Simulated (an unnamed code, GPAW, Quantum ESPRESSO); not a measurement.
# Angle-resolved view of monolayer BaC2, part 6 of 8

How far below the vacuum do the levels of monolayer BaC2 lie, and where along the normal do they sit? Spin–orbit coupling is left out of the bands unless a step names it.

unnamed code, Quantum ESPRESSO 7.5 and GPAW 26.7.0; DFT, LDA, plane-wave PAW, default files, scalar-relativistic (the session's first sound run).

So far. Step 4 (Layer-resolved bands, DOS and potential): The largest force component on a free atom is 0.003 eV/Å, so the atoms are at rest for these settings too.

## 8. Quantum ESPRESSO: bands

Level of this step: DFT, LDA, plane waves, ultrasoft GBRV pseudopotentials, scalar-relativistic (Quantum ESPRESSO).

The bands are solved at chosen points on the fixed potential, and their plane-wave coefficients give each state's share by layer.

File bands.in:

```
&control
  calculation = 'bands'
  prefix = 'pes'
  outdir = './tmp'
  pseudo_dir = './pp'
  verbosity = 'high'
/
&system
  ibrav = 0
  nat = 3
  ntyp = 2
  ecutwfc = 40.0
  ecutrho = 200.0
  occupations = 'smearing'
  nbnd = 17
  smearing = 'fd'
  degauss = 0.00147
/
&electrons
  conv_thr = 3e-09
  mixing_beta = 0.3
  electron_maxstep = 120
  mixing_mode = 'local-TF'
  diago_full_acc = .true.
/
ATOMIC_SPECIES
C 12.0110 c_lda_v1.2.uspp.F.UPF
Ba 137.3270 ba_lda_v1.uspp.F.UPF
CELL_PARAMETERS angstrom
 4.407042000 0.000000000 0.000000000
 0.000000000 4.407042000 0.000000000
 0.000000000 0.000000000 16.264919868
ATOMIC_POSITIONS crystal
C -0.000000000 -0.000000000 0.538673984
Ba 0.500000000 0.500000000 0.500000000
C -0.000000000 0.000000000 0.461326016
K_POINTS crystal
48
 0.50000000 0.50000000 0.00000000 1
 0.47500000 0.47500000 0.00000000 1
 0.45000000 0.45000000 0.00000000 1
 0.42500000 0.42500000 0.00000000 1
 0.40000000 0.40000000 0.00000000 1
 0.37500000 0.37500000 0.00000000 1
 ! [... 40 more points ...]
 0.50000000 0.42857143 0.00000000 1
 0.50000000 0.46428571 0.00000000 1
```

Command:

```bash
$ OMP_NUM_THREADS=1 mpirun -n 8 pw.x -nk 8 -in bands.in > bands.out
```

Output:

```text
[banner, memory and clock lines left out]
Program PWSCF v.7.5 starts

          URL

     Atomic positions and unit cell read from directory:
     ./tmp/pes.save/

     Message from routine setup:
     using ibrav=0 with symmetry is DISCOURAGED, use correct ibrav instead

     G-vector sticks info

     bravais-lattice index     =            0
     lattice parameter (alat)  =       8.3281  a.u.
     unit-cell volume          =    2131.7826 (a.u.)^3
     number of atoms/cell      =            3
     number of atomic types    =            2
     number of electrons       =        18.00
     number of Kohn-Sham states=           17
     kinetic-energy cutoff     =      40.0000  Ry
     charge density cutoff     =     200.0000  Ry
     Exchange-correlation= SLA  PZ   NOGX NOGC
                           (   1   1   0   0   0   0   0)

     celldm(1)=   8.328102  celldm(2)=   0.000000  celldm(3)=   0.000000
     celldm(4)=   0.000000  celldm(5)=   0.000000  celldm(6)=   0.000000

     crystal axes: (cart. coord. in units of alat)
               a(1) = (   1.000000   0.000000   0.000000 )
               a(2) = (   0.000000   1.000000   0.000000 )
               a(3) = (   0.000000   0.000000   3.690666 )

     reciprocal axes: (cart. coord. in units 2 pi/alat)
               b(1) = (  1.000000  0.000000  0.000000 )
               b(2) = (  0.000000  1.000000  0.000000 )
               b(3) = (  0.000000  0.000000  0.270954 )

     PseudoPot. # 1 for C  read from file:
     ./pp/c_lda_v1.2.uspp.F.UPF
     Pseudo is Ultrasoft + core correction, Zval =  4.0
     Generated by new atomic code, or converted to UPF format
     Using radial grid of  721 points,  4 beta functions with:
                l(1) =   0
                l(2) =   0
                l(3) =   1
                l(4) =   1
     Q(r) pseudized with  8 coefficients,  rinner =    1.100   1.100   1.100

     PseudoPot. # 2 for Ba read from file:
     ./pp/ba_lda_v1.uspp.F.UPF
     Pseudo is Ultrasoft + core correction, Zval = 10.0
     Generated by new atomic code, or converted to UPF format
     Using radial grid of  907 points,  7 beta functions with:
                l(1) =   0
                l(2) =   0
                l(3) =   1
                l(4) =   1
                l(5) =   2
                l(6) =   2
                l(7) =   3
     Q(r) pseudized with  6 coefficients,  rinner =    1.700   1.700   1.700
                                                       1.700   1.700   1.700
                                                       1.700

     atomic species   valence    mass     pseudopotential
     C                 4.00    12.01100     C ( 1.00)
     Ba               10.00   137.32700     Ba( 1.00)

     16 Sym. Ops., with inversion, found

                                    s                        frac. trans.

      isym =  1     identity

 cryst.   s( 1) = (     1          0          0      )
                  (     0          1          0      )
                  (     0          0          1      )

 cart.    s( 1) = (  1.0000000  0.0000000  0.0000000 )
                  (  0.0000000  1.0000000  0.0000000 )
                  (  0.0000000  0.0000000  1.0000000 )

      isym =  2     180 deg rotation - cart. axis [0,0,1]

 cryst.   s( 2) = (    -1          0          0      )
                  (     0         -1          0      )
                  (     0          0          1      )

 cart.    s( 2) = ( -1.0000000  0.0000000  0.0000000 )
                  (  0.0000000 -1.0000000  0.0000000 )
                  (  0.0000000  0.0000000  1.0000000 )

      isym =  3     180 deg rotation - cart. axis [0,1,0]

 cryst.   s( 3) = (    -1          0          0      )
                  (     0          1          0      )
                  (     0          0         -1      )

 cart.    s( 3) = ( -1.0000000  0.0000000  0.0000000 )
                  (  0.0000000  1.0000000  0.0000000 )
                  (  0.0000000  0.0000000 -1.0000000 )

      isym =  4     180 deg rotation - cart. axis [1,0,0]

 cryst.   s( 4) = (     1          0          0      )
                  (     0         -1          0      )
                  (     0          0         -1      )

 cart.    s( 4) = (  1.0000000  0.0000000  0.0000000 )
                  (  0.0000000 -1.0000000  0.0000000 )
                  (  0.0000000  0.0000000 -1.0000000 )

      isym =  5     180 deg rotation - cart. axis [1,1,0]

 cryst.   s( 5) = (     0          1          0      )
[...]
cart.    s( 5) = (  0.0000000  1.0000000  0.0000000 )
[...]
isym =  6     180 deg rotation - cart. axis [1,-1,0]

 cryst.   s( 6) = (     0         -1          0      )
[...]
cart.    s( 6) = (  0.0000000 -1.0000000  0.0000000 )
[...]
isym =  7      90 deg rotation - cart. axis [0,0,-1]

 cryst.   s( 7) = (     0         -1          0      )
[...]
cart.    s( 7) = (  0.0000000  1.0000000  0.0000000 )
[...]
isym =  8      90 deg rotation - cart. axis [0,0,1]

 cryst.   s( 8) = (     0          1          0      )
[...]
cart.    s( 8) = (  0.0000000 -1.0000000  0.0000000 )
[...]
isym =  9     inversion

 cryst.   s( 9) = (    -1          0          0      )
[...]
cart.    s( 9) = ( -1.0000000  0.0000000  0.0000000 )
[...]
isym = 10     inv. 180 deg rotation - cart. axis [0,0,1]

 cryst.   s(10) = (     1          0          0      )
[...]
cart.    s(10) = (  1.0000000  0.0000000  0.0000000 )
[...]
isym = 11     inv. 180 deg rotation - cart. axis [0,1,0]

 cryst.   s(11) = (     1          0          0      )
[...]
cart.    s(11) = (  1.0000000  0.0000000  0.0000000 )
[...]
isym = 12     inv. 180 deg rotation - cart. axis [1,0,0]

 cryst.   s(12) = (    -1          0          0      )
[...]
cart.    s(12) = ( -1.0000000  0.0000000  0.0000000 )
[...]
isym = 13     inv. 180 deg rotation - cart. axis [1,1,0]

 cryst.   s(13) = (     0         -1          0      )
[...]
cart.    s(13) = (  0.0000000 -1.0000000  0.0000000 )
[...]
isym = 14     inv. 180 deg rotation - cart. axis [1,-1,0]

 cryst.   s(14) = (     0          1          0      )
[...]
cart.    s(14) = (  0.0000000  1.0000000  0.0000000 )
[...]
isym = 15     inv.  90 deg rotation - cart. axis [0,0,-1]

 cryst.   s(15) = (     0          1          0      )
[...]
Crystallographic axes

     site n.     atom                  positions (cryst. coord.)
         1        C      tau(   1) = (  0.0000000  0.0000000  0.5386740  )
         2        Ba     tau(   2) = (  0.5000000  0.5000000  0.5000000  )
         3        C      tau(   3) = (  0.0000000  0.0000000  0.4613260  )

     number of k points=    48  Fermi-Dirac smearing, width (Ry)=  0.0015
                       cart. coord. in units 2pi/alat
        k(    1) = (   0.5000000   0.5000000   0.0000000), wk =   0.0416667
        k(    2) = (   0.4750000   0.4750000   0.0000000), wk =   0.0416667
        k(    3) = (   0.4500000   0.4500000   0.0000000), wk =   0.0416667
        k(    4) = (   0.4250000   0.4250000   0.0000000), wk =   0.0416667
        k(    5) = (   0.4000000   0.4000000   0.0000000), wk =   0.0416667
        k(    6) = (   0.3750000   0.3750000   0.0000000), wk =   0.0416667
        k(    7) = (   0.3500000   0.3500000   0.0000000), wk =   0.0416667
        k(    8) = (   0.3250000   0.3250000   0.0000000), wk =   0.0416667
        k(    9) = (   0.3000000   0.3000000   0.0000000), wk =   0.0416667
        k(   10) = (   0.2750000   0.2750000   0.0000000), wk =   0.0416667
        k(   11) = (   0.2500000   0.2500000   0.0000000), wk =   0.0416667
        k(   12) = (   0.2250000   0.2250000   0.0000000), wk =   0.0416667
        k(   13) = (   0.2000000   0.2000000   0.0000000), wk =   0.0416667
        k(   14) = (   0.1750000   0.1750000   0.0000000), wk =   0.0416667
        k(   15) = (   0.1500000   0.1500000   0.0000000), wk =   0.0416667
        k(   16) = (   0.1250000   0.1250000   0.0000000), wk =   0.0416667
[...]
cryst. coord.
[...]
k(   41) = (   0.5000000   0.2142857   0.0000000), wk =   0.0416667
        k(   42) = (   0.5000000   0.2500000   0.0000000), wk =   0.0416667
        k(   43) = (   0.5000000   0.2857143   0.0000000), wk =   0.0416667
        k(   44) = (   0.5000000   0.3214286   0.0000000), wk =   0.0416667
        k(   45) = (   0.5000000   0.3571429   0.0000000), wk =   0.0416667
        k(   46) = (   0.5000000   0.3928571   0.0000000), wk =   0.0416667
        k(   47) = (   0.5000000   0.4285714   0.0000000), wk =   0.0416667
        k(   48) = (   0.5000000   0.4642857   0.0000000), wk =   0.0416667

     Dense  grid:   101839 G-vectors     FFT dimensions: (  40,  40, 144)

     Smooth grid:    72935 G-vectors     FFT dimensions: (  36,  36, 125)

     The potential is recalculated from file :
     ./tmp/pes.save/charge-density

     negative rho (up, down):  9.244E-02 0.000E+00
     Starting wfcs are   21 randomized atomic wfcs

     Band Structure Calculation
     Davidson diagonalization with overlap

     Computing kpt #:     1  of     6 on this pool

     Computing kpt #:     2  of     6 on this pool

     Computing kpt #:     3  of     6 on this pool

     Computing kpt #:     4  of     6 on this pool

     Computing kpt #:     5  of     6 on this pool

     Computing kpt #:     6  of     6 on this pool
     c_bands:  1 eigenvalues not converged

     ethr =  1.67E-11,  avg # of iterations = 61.0

     End of band structure calculation

          k = 0.5000 0.5000 0.0000 (  9096 PWs)   bands (ev):

   -30.2874 -15.4957 -15.4957 -15.4830 -15.0367  -5.4407  -4.2541  -4.2541
    -2.9999  -0.5537  -0.5537   1.3845   2.9458   3.8580   3.8580   3.9175
     4.3737

          k = 0.4750 0.4750 0.0000 (  9078 PWs)   bands (ev):

   -30.2876 -15.5158 -15.4941 -15.4833 -15.0118  -5.4447  -4.2738  -4.2548
    -2.9990  -0.5468  -0.5326   1.3742   2.9585   3.7377   3.8446   3.9944
     4.3495

          k = 0.4500 0.4500 0.0000 (  9078 PWs)   bands (ev):

   -30.2882 -15.5653 -15.4894 -15.4844 -14.9485  -5.4562  -4.3302  -4.2570
    -2.9972  -0.5264  -0.4700   1.3444   2.9899   3.5469   3.8134   4.0668
     4.2561

          k = 0.4250 0.4250 0.0000 (  9076 PWs)   bands (ev):

   -30.2892 -15.6262 -15.4862 -15.4817 -14.8654  -5.4743  -4.4156  -4.2603
    -2.9965  -0.4925  -0.3675   1.2987   3.0217   3.3157   3.7843   4.1031
     4.1282

          k = 0.4000 0.4000 0.0000 (  9052 PWs)   bands (ev):

   -30.2905 -15.6872 -15.4886 -15.4712 -14.7754  -5.4971  -4.5196  -4.2641
    -2.9990  -0.4455  -0.2280   1.2415   3.0300   3.0540   3.7729   3.9062
     4.1888

          k = 0.3750 0.3750 0.0000 (  9064 PWs)   bands (ev):

   -30.2922 -15.7424 -15.4917 -15.4580 -14.6863  -5.5227  -4.6312  -4.2679
    -3.0064  -0.3856  -0.0548   1.1778   2.7703   3.0007   3.6863   3.7687
     4.2540

          k = 0.3500 0.3500 0.0000 (  9106 PWs)   bands (ev):

   -30.2942 -15.7884 -15.4954 -15.4426 -14.6039  -5.5492  -4.7397  -4.2708
    -3.0194  -0.3134   0.1478   1.1118   2.4714   2.9380   3.4587   3.7218
     3.9710

          k = 0.3250 0.3250 0.0000 (  9096 PWs)   bands (ev):

   -30.2964 -15.8232 -15.4995 -15.4253 -14.5324  -5.5746  -4.8357  -4.2721
    -3.0380  -0.2295   0.3748   1.0471   2.1638   2.8546   3.2313   3.5951
     3.6897

          k = 0.3000 0.3000 0.0000 (  9094 PWs)   bands (ev):

[...]
3.4243

          k = 0.2750 0.2750 0.0000 (  9096 PWs)   bands (ev):

[...]
3.2412

          k = 0.2500 0.2500 0.0000 (  9108 PWs)   bands (ev):

[...]
3.0671

          k = 0.2250 0.2250 0.0000 (  9116 PWs)   bands (ev):

[...]
2.9064

          k = 0.2000 0.2000 0.0000 (  9118 PWs)   bands (ev):

[...]
2.8592

          k = 0.1750 0.1750 0.0000 (  9110 PWs)   bands (ev):

[...]
2.9369

          k = 0.1500 0.1500 0.0000 (  9116 PWs)   bands (ev):

[...]
3.1043

          k = 0.1250 0.1250 0.0000 (  9098 PWs)   bands (ev):

[...]
k = 0.5000 0.2143 0.0000 (  9124 PWs)   bands (ev):

[...]
3.7991

          k = 0.5000 0.2500 0.0000 (  9098 PWs)   bands (ev):

[...]
4.0418

          k = 0.5000 0.2857 0.0000 (  9076 PWs)   bands (ev):

[...]
4.2752

          k = 0.5000 0.3214 0.0000 (  9078 PWs)   bands (ev):

[...]
4.2352

          k = 0.5000 0.3571 0.0000 (  9060 PWs)   bands (ev):

   -30.2905 -15.7239 -15.4885 -15.4381 -14.7684  -5.5004  -4.4538  -4.3664
    -2.9879  -0.3639  -0.2973   1.2377   3.1145   3.1526   3.7793   3.9888
     4.1759

          k = 0.5000 0.3929 0.0000 (  9060 PWs)   bands (ev):

   -30.2892 -15.6471 -15.4862 -15.4624 -14.8621  -5.4757  -4.3702  -4.3199
    -2.9923  -0.4463  -0.4076   1.2967   3.0643   3.3271   3.8133   4.1166
     4.1399

          k = 0.5000 0.4286 0.0000 (  9084 PWs)   bands (ev):

   -30.2882 -15.5749 -15.4844 -15.4806 -14.9470  -5.4567  -4.3069  -4.2842
    -2.9962  -0.5058  -0.4881   1.3436   2.9991   3.5390   3.8381   4.0585
     4.2649

          k = 0.5000 0.4643 0.0000 (  9084 PWs)   bands (ev):

   -30.2876 -15.5184 -15.4919 -15.4833 -15.0113  -5.4448  -4.2675  -4.2617
    -2.9989  -0.5417  -0.5372   1.3740   2.9592   3.7317   3.8530   3.9920
     4.3497

     XML data file, pseudopotentials, collected wavefunctions

```

A(k,E), total over k along the path and E. Zero: valence-band maximum.

Ten even steps from '0' (0.01 eV⁻¹) to '9' (4.04 eV⁻¹), each cell a mean:
```
000131376778887631126754310000
110003137656765446897510000011
233335941368778766755564333332
000033379754444466433347610000
002443322320001320000000265100
775310000023332000000000002677
000000000000000000000000000000
000000000000000000000000000000
000000000000000000000000000000
222221100000000001222333332222
111112233333333332211111111111
211111112235653100000000000012
566543333543235654311112357765
000133332100000024455555431000
333333333333333333345544333333
000000000000000000000000000000
000000000000000000000000000000
000000000000000000000000000000
000000000000000000000000000000
000000000000000000000000000000
000000000000000000000000000000
000000000000000000000000000000
```
Columns: k along the path (Å⁻¹) from 0 to 2.43; rows upwards: E (eV) from -6.73 to 5.44.

Peaks of A(k,E) at the labelled points: for each region the eleven nearest the zero at most, each over 6 % of that point's highest, and the highest may be left out; weight and spread sum the levels within three half widths or 0.3 eV, so near peaks share levels. Peaks of the spectral function, the first 40 of 69 rows:

```
point  weight on  E (eV)  A (1/eV)  weight near the peak  rms spread of levels (eV)
    M      total   -2.47     4.001                     1                          0
    M      total   -1.27     7.929                     2                          0
    M      total   -0.03     4.001                     1                          0
    M      total    2.43     7.918                     2                          0
    M      total    4.37      3.97                     1                          0
    M        top   -2.47     0.908                 0.228                          0
    M        top   -1.27     0.472                 0.117                          0
    M        top   -0.03     1.065                 0.268                          0
    M        top    2.43     1.847                 0.467                          0
    M        top    4.37     1.453                 0.368                          0
    M     middle   -2.47     0.333                 0.079                          0
    M     middle   -1.27     4.055                 1.026                          0
    M     middle   -0.03     0.843                 0.208                          0
    M     middle    2.43      1.01                 0.254                          0
    M     middle    4.37     0.631                 0.157                          0
    Γ      total   -2.65     3.985                     1                          0
    Γ      total   -1.11      8.07                     2                          0
    Γ      total   -0.59     4.153                     1                          0
    Γ      total    2.43     4.019                     1                          0
    Γ      total    3.61     4.345                     1                          0
    Γ      total    4.01     8.272                     2                          0
    Γ      total    4.55     4.545                     2                      0.149
    Γ      total    4.85     4.623                     2                      0.149
    Γ      total    5.23     5.278                     2                       0.07
    Γ      total    5.35     5.174                     2                       0.07
    Γ        top   -2.65      0.93                 0.234                          0
    Γ        top   -1.11     0.449                 0.105                          0
    Γ        top   -0.59     1.123                 0.281                          0
    Γ        top    2.43     0.271                 0.065                          0
    Γ        top    3.61     1.407                 0.337                          0
    Γ        top    4.01     1.635                 0.388                          0
    Γ        top    4.55     1.646                 0.522                      0.128
    Γ        top    4.85     0.657                 0.522                      0.128
    Γ        top    5.21     0.419                 0.122                      0.066
    Γ     middle   -2.65     0.329                  0.08                          0
    Γ     middle   -1.11     4.121                  1.03                          0
    Γ     middle   -0.59     0.959                 0.218                          0
    Γ     middle    2.43     2.292                 0.576                          0
    Γ     middle    3.61     0.809                 0.186                          0
    Γ     middle    4.01     1.289                 0.309                          0
```

Levels are drawn here with a half width of 0.08 eV, so heights of A(k,E) don't compare between steps with other widths.

(Part 6 of 8 ends here.)

[Logs are printed without paths, hosts, clocks, repeated set-up lines and the standing remarks that a program may print on its own settings, such as how far it seeks lower states.]

[Hosts, paths, dates, database ids (printed as entryN), source tags and the programs' standing remarks are cut or masked in the printed files.]

[Maps of the electrostatic potential energy from the unnamed code leave out the sawtooth potential of an applied field or a dipole correction, so their vacuum need not be flat; work functions include it.]
